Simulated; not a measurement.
# The (100) face of bcc W (10-atom slab): surface electronic structure, part 2 of 3

Wanted: the bands by layer, the work function or ionisation potential, and valence spectra of the (100) face of bcc W (10-atom slab). Spin–orbit coupling is left out of the bands unless a step names it.

What experiments report for this system:
- Band energy, second peak (surface resonance) in enhancement factor, relative to Fermi level; poorly resolved: -0.66 eV (field emission energy spectroscopy; clean facet of tungsten field emitter in ultrahigh vacuum; 300 K; poorly resolved feature on the tail of the Swanson hump; paper considers earlier determinations of this energy more reliable). “Surface States and Resonances in Field Emission from Low Index Facets of Clean Tungsten”, 2001, arxiv:cond-mat/0105500.

DFT, PBE, plane-wave PAW, default files, scalar-relativistic (the session's first sound run).

So far, work function, upper face (eV): step 3 (relaxing the atoms) 4.15.

## Step 4: Bands by layer

The main run: bands along the zone's path, each state's share in the top and middle regions, the DOS and the planar potential.

input.yaml reads:

```yaml
crystal:
  lattice:
    - [3.16469, 0.0, 0.0]
    - [0.0, 3.16469, 0.0]
    - [0.0, 0.0, 30.241105]
  atoms:
    - { symbol: W, position: [1.0, 1.0, 0.7319124239] }
    - { symbol: W, position: [0.5, 0.5, 0.6849078347] }
    - { symbol: W, position: [1.0, 1.0, 0.6310362077] }
    - { symbol: W, position: [0.5, 0.5, 0.578486467] }
    - { symbol: W, position: [1.0, 1.0, 0.526162156] }
    - { symbol: W, position: [0.5, 0.5, 0.473837844] }
    - { symbol: W, position: [1.0, 1.0, 0.421513533] }
    - { symbol: W, position: [0.5, 0.5, 0.3689637923] }
    - { symbol: W, position: [1.0, 1.0, 0.3150921653] }
    - { symbol: W, position: [0.5, 0.5, 0.2680875761] }
kpoints:
  mp_grid: { grid: [12, 12, 1] }
scf:
  occupations: { method: fermi_dirac, width: 0.05 }
  n_extra_bands: 11
hamiltonian:
  xc: pbe
  pseudopotentials: { kind: paw }
output:
  forces: true
  write_potential: true
  volumetric_format: []
  dos:
    projected: true
    de: 0.05
    e_range: [-30, 12]
    method: { smearing: { sigma: 0.15, scheme: gaussian } }
  eigenstates:
    kpoints:
      - [0.5, 0.5, 0.0]
      - [0.475, 0.475, 0.0]
      - [0.45, 0.45, 0.0]
      - [0.425, 0.425, 0.0]
      - [0.4, 0.4, 0.0]
      - [0.375, 0.375, 0.0]
      # [... 40 more points ...]
      - [0.5, 0.42857143, 0.0]
      - [0.5, 0.46428571, 0.0]
    e_range: [-8.0, 4.0]
    unfold:
      supercell_matrix: [[1, 0, 0], [0, 1, 0], [0, 0, 1]]
      layers:
        axis: 3
        edges: [0.135817, 0.342028, 0.426059, 0.573941, 0.657971, 0.864182]
```

Run with:

```
$ dft run input.yaml --threads 4 --pin off --max-ram 14336MiB --backend cpu --events-out ev --progress --plain --runs-dir out
```

Numbers of over 12 decimals in the logs are rounded to 6 here.

What it wrote:

```text
[...]
Crystal: 10 atoms, lattice volume = 302.873 Å³
Basis set: ecut = 420 eV, 5941 PW (Γ), exchange–correlation on 48×48×432 points (8 copies of the dense FFT grid, shifted against one another)
Bands: 81, of which v1, the nominal top of the filled ones, is band 70 counted from 1 (69 counted from 0)
Symmetry: 16 space group operations
[...]
k-points: 28 of 144
[...]
SCF iter   1: F=—  HF=-103843.246659 eV  |F-HF|=—  |Δ(HF+E_count)|=         —  Δρ=6.26e-3  dr2=7.66e-1  ethr=1.77e-3  ⟨swp⟩=8.3  Hψ=10255  notcnv=0  defer=1
[...]
SCF iter   9: F=-103843.206480 eV  HF=-103843.206479 eV  |F-HF|=1.83e-8  |Δ(HF+E_count)|=   4.63e-7  Δρ=2.59e-6  dr2=4.88e-8  ethr=7.14e-11  ⟨swp⟩=19.1  Hψ=20179  notcnv=0
SCF 1 converged in 9 iterations: F = -103843.206480 eV  dr2 = 4.88e-8
[...]
SCF converged after 9 iterations
Free energy (F): -103843.206480 eV
[...]
Internal energy: -103843.148534 eV  (E = F + TS)
E sigma→0 (E₀):  -103843.177507 eV
Entropy (-TS):   -0.057946 eV (-5.795 meV/atom)
Fermi energy:    9.886793 eV
[...]
--- Forces (eV/Å), atoms counted from 1 ---
  atom   1  W      0.00000000     0.00000000     0.08757509
  atom   2  W      0.00000000     0.00000000    -0.03113400
  atom   3  W      0.00000000     0.00000000    -0.00275026
  atom   4  W      0.00000000     0.00000000     0.23665451
  atom   5  W      0.00000000     0.00000000    -0.05714538
  atom   6  W     -0.00000000     0.00000000     0.05714538
  atom   7  W      0.00000000     0.00000000    -0.23665451
  atom   8  W      0.00000000     0.00000000     0.00275026
  atom   9  W      0.00000000     0.00000000     0.03113400
  atom  10  W      0.00000000     0.00000000    -0.08757509
  max |Σ_I F_I| component: 3.53e-28 eV/Å
--- Band table (eV; the first three rows and the last of 28) ---
  k-point 0: bands = [... 66 lower, 9.2693, 9.4298, 9.5509, 9.5509, 9.6409, 9.6473, 10.0649, 10.0649, ... 7 higher]
  k-point 1: bands = [... 66 lower, 9.4153, 9.4435, 9.5517, 9.5570, 9.7521, 9.9187, 10.0248, 10.2666, ... 7 higher]
  k-point 2: bands = [... 66 lower, 9.2306, 9.3753, 9.3764, 10.1482, 10.1503, 10.1991, 10.2669, 10.4384, ... 7 higher]
  k-point 27: bands = [... 66 lower, 10.0770, 10.0770, 11.8027, 11.8027, 11.9576, 11.9576, 12.0211, 12.0211, ... 7 higher]
```

It took 33 s on 4 threads of Arm Neoverse V1, shared host; peak memory 1.3 GiB.

This step gave:

| Quantity | Value |
| --- | --- |
| free energy | -103843.2065 eV |
| energy at zero smearing | -103843.1775 eV |
| smearing term TS | 0.05795 eV |
| Fermi energy | 9.887 eV |
| share of occupied states in no projected shell | 0.0221 of the occupied states in the window |
| DOS at the Fermi level | 6.988 states/eV/cell |
| work function, upper face | 4.128 eV |
| work function, lower face | 4.128 eV |

A(k,E), total over k along the path and E. Zero: Fermi level.

Ten even steps from '_' (0.1 eV⁻¹) to '@' (15.6 eV⁻¹), each cell a mean:
```
__..::........--====--::::::--==++++--::::::::::::::::....__
____::..........::::::------------::::::::::::::..::....____
..____::..____..::--==------==++======--::::::..::____..__..
....____::--::::::--========--....::::--::::--==......__....
__....____..::::--==++**####++--....::--====--::==::__....__
::::..________....::::==**==--::------::::::--::....__..::::
__..::..____......::==##**##++==::--==--::::::..::..--::..__
::::::--::::::::==++++......==++**++==--::--::--::--==::::::
::--======----==++==........::--==----====::..::========--::
======++##****++--..__________..------::--======----::----==
====++**##@@**--..__________......::----====++++++****++====
%%%%##**====**--......________....__..----::----======####%%
----::::::::====--::..______............______....::--------
....::------::==--::::------::......::::::::::::::..--......
::::..::::--::::------::::::::--====::....______::==::::::::
__..............::--::::::::------::....::::--==**--::::..__
::::..::..____..__..--======--::........::----==::::::..::::
::::....__....__..______..________....--------..______::::::
__________....____..__________......::--....________________
______________________......______....______________________
______________..__________________..________________________
____________________..______..____..________________________
```
Columns: k along the path (Å⁻¹) from 0 to 3.39; rows upwards: E (eV) from -7.7 to 1.40.

A(k,E), top over k along the path and E. Zero: Fermi level.

Ten even steps from '0' (0.01 eV⁻¹) to '9' (3.49 eV⁻¹), each cell a mean:
```
025122222332212345223332113320
005312221123333342222221142200
000531123333334532221222411200
000156544445554211222135223000
000012346789997421233333530000
110000012224643454323222120011
011000111133234324432211112210
222222222330002455333322123222
345643334310001233344321233443
665566443100000022323444322356
444567531000000111223345666654
444433531000000110111112233344
111123344311011111000001232221
111222123244443211334444322111
221111112321112344211000121122
001101001122222211111123321100
111110000112221111112222100011
000000001000000000122210000000
000000000100000111110000000000
000000000001110001000000000000
000000000100000000000000000000
000000000010001000000000000000
```
Columns: k along the path (Å⁻¹) from 0 to 3.39; rows upwards: E (eV) from -7.7 to 1.40.

A(k,E), middle over k along the path and E. Zero: Fermi level.

Ten even steps from '_' (0.02 eV⁻¹) to '@' (5.18 eV⁻¹), each cell a mean:
```
______..______--==--::......::====--::::::..::..::::________
________________::::..::::::::::::::::........::::__________
..______________..::--::::::--========--::::::..__________..
::::______________..::::::::::........::::::....________::::
__....____________..::------::::..__..::----::....____....__
....::____________..::--==--::....::::::::::::::______::....
____..::________..::==%%%%%%==--::::==::::::::..::..::..____
......::::......==++++::....++==++++--::::::::==::====::....
....::::--::::++**==........::==--::::----::....====--::::..
::::--==++++**++--..__________..==::::..::--::::::::::::..::
----==**##@@**--..______________..----::----====--==++------
@@@@%%**++==++::..__________________..--==----==++====%%@@@@
==--::::....::::::..__________..______..__________..::--====
....::----::::--::..............__..::____________..::......
........::==--::------::::::::::::--::..________..==::......
______..::......::--::::::::::--==::....::----++**--....____
........______..__..--==--==--::........::----==----::......
----::..______________......______....--------::____..------
________....__________________......::--::::________________
__________________________________....______________________
____________..____________________..________________________
______________..____..______..____..________________________
```
Columns: k along the path (Å⁻¹) from 0 to 3.39; rows upwards: E (eV) from -7.7 to 1.40.

Peaks of A(k,E) at the labelled points: for each region the eleven nearest the zero at most, each over 6 % of that point's highest, and the highest may be left out; weight and spread sum the levels within three half widths or 0.3 eV, so near peaks share levels. Peaks of the spectral function, the first 40 of 80 rows:

```csv
point,weight on,E (eV),A (1/eV),weight near the peak,rms spread of levels (eV)
M,total,-3.52,21.39,8,0.061
M,total,-3.06,8.602,2,0
M,total,-2.64,13.85,4,0.006
M,total,-2.2,7.465,2,0
M,total,-1.6,6.898,2,0
M,total,-0.74,6.683,2,0
M,total,0.2,6.543,2,0
M,top,-4.48,1.586,0.477,0
M,top,-3.48,2.22,0.831,0.06
M,top,-3.04,1.808,0.435,0
M,top,-2.64,4.131,1.224,0.006
M,top,-2.2,2.316,0.639,0
M,top,-1.6,1.792,0.522,0
M,top,-0.74,1.206,0.357,0
M,top,0.2,0.617,0.176,0
M,middle,-4.48,1.945,0.564,0
M,middle,-3.52,9.213,3.203,0.05
M,middle,-3.06,2.491,0.587,0
M,middle,-2.64,2.085,0.551,0.005
M,middle,-2.2,1.476,0.39,0
M,middle,-1.6,1.784,0.522,0
M,middle,-0.74,1.431,0.42,0
M,middle,0.2,3.166,0.989,0
Γ,total,-4.16,7.284,3,0.07
Γ,total,-3.16,3.46,1,0
Γ,total,-1.96,3.744,1,0
Γ,total,-1.18,16.58,7,0.076
Γ,total,-0.72,12.36,5,0.12
Γ,total,-0.32,12.98,6,0.131
Γ,total,0.18,10.81,3,0.004
Γ,total,0.6,4.592,1,0
Γ,total,1.04,9.751,3,0.02
Γ,top,-4.16,2.188,1.003,0.076
Γ,top,-3.16,0.548,0.152,0
Γ,top,-1.96,0.53,0.139,0
Γ,top,-1.04,1.978,0.839,0.134
Γ,top,-0.72,3.072,1.297,0.125
Γ,top,-0.28,4.86,1.923,0.077
Γ,top,0.18,2.796,0.754,0.004
Γ,top,0.6,1.238,0.28,0
```

The DOS has structure finer than the step of the table below, so its rows give means over 0.5 eV, whole bins alone (the curve runs from -11.2 to 1.12 eV). Peaks (eV: height): total -4.58: 10.6, -3.17: 16.1, -2.17: 14.3, -0.28: 9.93; W 5d -4.58: 8.78, -3.17: 15.6, -2.17: 12.8, -0.38: 8.63; W 6s -5.88: 2.40, -5.38: 2.15, -4.58: 1.59, -1.88: 1.33; W 6p* -1.77: 0.713, -1.07: 0.630, -0.28: 0.663, 0.23: 0.562.

* holds the states left over by the projection beside any projected weight of its own. DOS against E, zero at the Fermi level; means over each step; values in states/eV/cell:

```csv
E (eV),total,W 5d,W 6s,W 6p*
-10.0,0,0,1.2e-5,0
-9.5,0.0525,7.9e-5,0.0520,3.5e-4
-9.0,0.259,0.00118,0.255,0.00288
-8.5,0.543,0.00747,0.526,0.00985
-8.0,0.750,0.0271,0.704,0.0191
-7.5,1.02,0.0729,0.913,0.0293
-7.0,1.25,0.164,1.05,0.0402
-6.5,1.92,0.467,1.40,0.0574
-6.0,4.55,2.48,1.98,0.0884
-5.5,6.24,4.24,1.89,0.108
-5.0,7.58,5.91,1.55,0.129
-4.5,9.68,8.03,1.48,0.178
-4.0,7.89,6.68,1.04,0.163
-3.5,8.81,8.32,0.310,0.182
-3.0,14.7,14.1,0.229,0.314
-2.5,12.5,11.5,0.575,0.371
-2.0,13.9,12.1,1.13,0.609
-1.5,10.2,8.84,0.877,0.527
-1.0,5.85,4.74,0.591,0.517
-0.5,8.26,7.28,0.525,0.457
0.0,7.81,6.75,0.515,0.545
0.5,6.00,5.17,0.434,0.387
```

This run's widths, added to any smearing of the DOS itself: Gaussian 0.15 eV, Lorentzian 0.05 eV plus 0.05 an eV of depth. The intensity by binding energy, zero at the Fermi level; values in % of the maximum within 13 eV:

```csv
binding energy (eV),21.2 eV,40.8 eV,900 eV,1486.7 eV,5414.7 eV
-1,0.984,1.05,0.987,0.984,1.01
0,28.0,34.0,27.3,27.0,27.2
1,39.5,42.9,39.5,39.4,40.4
2,88.6,89.4,89.5,89.5,91.1
3,98.9,99.6,98.7,98.6,98.6
4,52.4,54.9,53.0,52.9,54.4
5,42.2,40.2,44.3,44.4,47.1
6,18.0,16.5,20.3,20.5,23.8
7,2.99,2.86,4.28,4.33,6.29
8,1.07,1.04,1.89,1.92,3.18
9,0.520,0.510,0.867,0.881,1.42
10,0.326,0.320,0.389,0.391,0.488
11,0.232,0.229,0.259,0.261,0.302
```

Maxima picked by a test of local sharpness, so broad peaks and shoulders can be missing; peaks within 0.45 eV of a curve's cut are left out. Valence peaks, by row:

```csv
photon energy (eV),binding energy (eV),height (% of the maximum within 13 eV),main shell,its share (%)
21.2,4.45,56.49,W 5d,99.78
21.2,3.05,100,W 5d,99.88
21.2,2.15,90.82,W 5d,99.74
21.2,0.35,66.66,W 5d,99.67
40.8,4.2,57.32,W 5d,99.78
40.8,3.05,100,W 5d,99.92
40.8,2.2,92.45,W 5d,99.83
40.8,0.35,81.91,W 5d,99.82
900,4.5,57.97,W 5d,96.73
900,3.1,100,W 5d,99.49
900,2.15,91.39,W 5d,98.45
900,0.35,64.56,W 5d,98.47
1487,4.5,58,W 5d,96.63
1487,3.1,100,W 5d,99.46
1487,2.15,91.34,W 5d,98.38
1487,0.35,63.87,W 5d,98.39
5415,4.5,60.34,W 5d,92.2
5415,3.1,100,W 5d,98.73
5415,2.15,92.63,W 5d,96.19
5415,0.35,64,W 5d,96.23
```

The planar mean, electrostatic potential oscillates, so the rows of the table below give means over windows of 1.54 Å about each position, cut where the curve ends. Its maxima inside the range that stand out by 2 % of the span (Å: eV): 8.8: -12.1, 10.4: -8.79, 11.9: -9.40, 13.6: -9.57, 15.1: -9.57, 16.7: -9.57, 18.3: -9.40, 19.9: -8.79, 21.4: -12.1. Its minima: 8.1: -15.1, 9.5: -15.5, 11.2: -15.2, 12.7: -15.3, 14.3: -15.4, 16.0: -15.4, 17.5: -15.3, 19.0: -15.2, 20.7: -15.5, 22.1: -15.1.

From the Fermi level. The planar mean, electrostatic potential by z; means over each step:

```csv
z (Å),"planar mean, electrostatic potential (eV)"
0.77,4.13
2.31,4.13
3.85,4.12
5.39,3.96
6.93,-0.697
8.47,-13.4
10.01,-12.2
11.55,-12.4
13.09,-12.6
14.63,-12.6
16.17,-12.6
17.71,-12.5
19.25,-12.4
20.79,-13.2
22.33,-10.8
23.87,2.71
25.41,4.08
26.95,4.13
28.49,4.13
30.03,4.13
```

Shapes are the site's partial DOS without matrix elements, which overweights lines from ligand s bands. Table of intensity, W L-beta5 by emission energy less the core level's binding energy, zero at the Fermi level; read off at these points:

```csv
emission energy less the core level's binding energy (eV),"intensity, W L-beta5 (% of the unpolarised maximum)"
-11.00,12.7
-10.50,14.4
-10.00,16.5
-9.50,19.0
-9.00,22.0
-8.50,25.7
-8.00,30.2
-7.50,35.7
-7.00,42.2
-6.50,49.7
-6.00,58.1
-5.50,66.9
-5.00,75.7
-4.50,83.9
-4.00,91.1
-3.50,96.5
-3.00,99.5
-2.68,100.0
-2.50,99.7
-2.00,96.9
-1.50,91.4
-1.00,83.8
-0.50,74.7
0.00,65.1
0.50,55.6
1.00,46.8
```

Window up to 1.1 eV. Shell moments, by row:

```csv
element,shell,occupied states an atom,centre of occupied part (eV),rms width of occupied part (eV),centre up to the window's top (eV),rms width up to the window's top (eV)
W,6s,0.8674,-4.878,2.241,-4.542,2.54
W,6p*,0.2046,-2.355,1.78,-1.743,1.992
W,5d,4.927,-2.861,1.548,-2.401,1.867
```

The spectra weight each projected shell by its atomic cross section (Dirac–Hartree–Slater) and angular factor, for unpolarised light with the analyser at 60° from the beam. Broadening, on top of any smearing of the DOS itself: a Gaussian of 0.15 eV and a Lorentzian of 0.05 eV plus 0.05 times the binding energy (full widths), Fermi edge at 300 K. Each atom is damped by exp[−depth/(λ cos θ)], θ = 0° from the normal, λ from the universal curve. Curves are cut 10 eV under the photon energy, above any shell that the free atom's threshold puts out of reach, or at the lower edge of the window: 11.2 eV at 21.2 eV, 11.2 eV at 40.8 eV, 11.2 eV at 900 eV, 11.2 eV at 1486.7 eV and 11.2 eV at 5414.7 eV. A star in tables and legends marks shells that hold the states left over by the projection (2.2 % of the filled ones), a stand-in for orbitals that the files don't project on. Dipole terms alone, which is rough above 3 keV; no background, satellites or final-state effects.

Share of each shell in the spectrum's area (%), by photon energy:

```csv
shell,21.2 eV,40.8 eV,900 eV,1486.7 eV,5414.7 eV
W 6s,0.1,0.1,2.9,3.0,6.9
W 5d,99.7,99.8,96.9,96.8,92.5
```

Cross sections used, in Mb an electron:

```csv
shell,21.2 eV,40.8 eV,900 eV,1486.7 eV,5414.7 eV
W 6s,0.033,0.013,5.4e-4,2.4e-4,2.6e-5
W 5d,5.5,1.7,0.0033,0.0015,6.4e-5
```

(Continued in part 3 of 3.)

[Logs are printed without paths, hosts, clocks, repeated set-up lines and the standing remarks that a program may print on its own settings, such as how far it seeks lower states.]

[Hosts, paths, dates, database ids (printed as entryN), source tags and the programs' standing remarks are cut or masked in the printed files.]

[Maps of the electrostatic potential energy from the program leave out the sawtooth potential of an applied field or a dipole correction, so their vacuum need not be flat; work functions include it.]
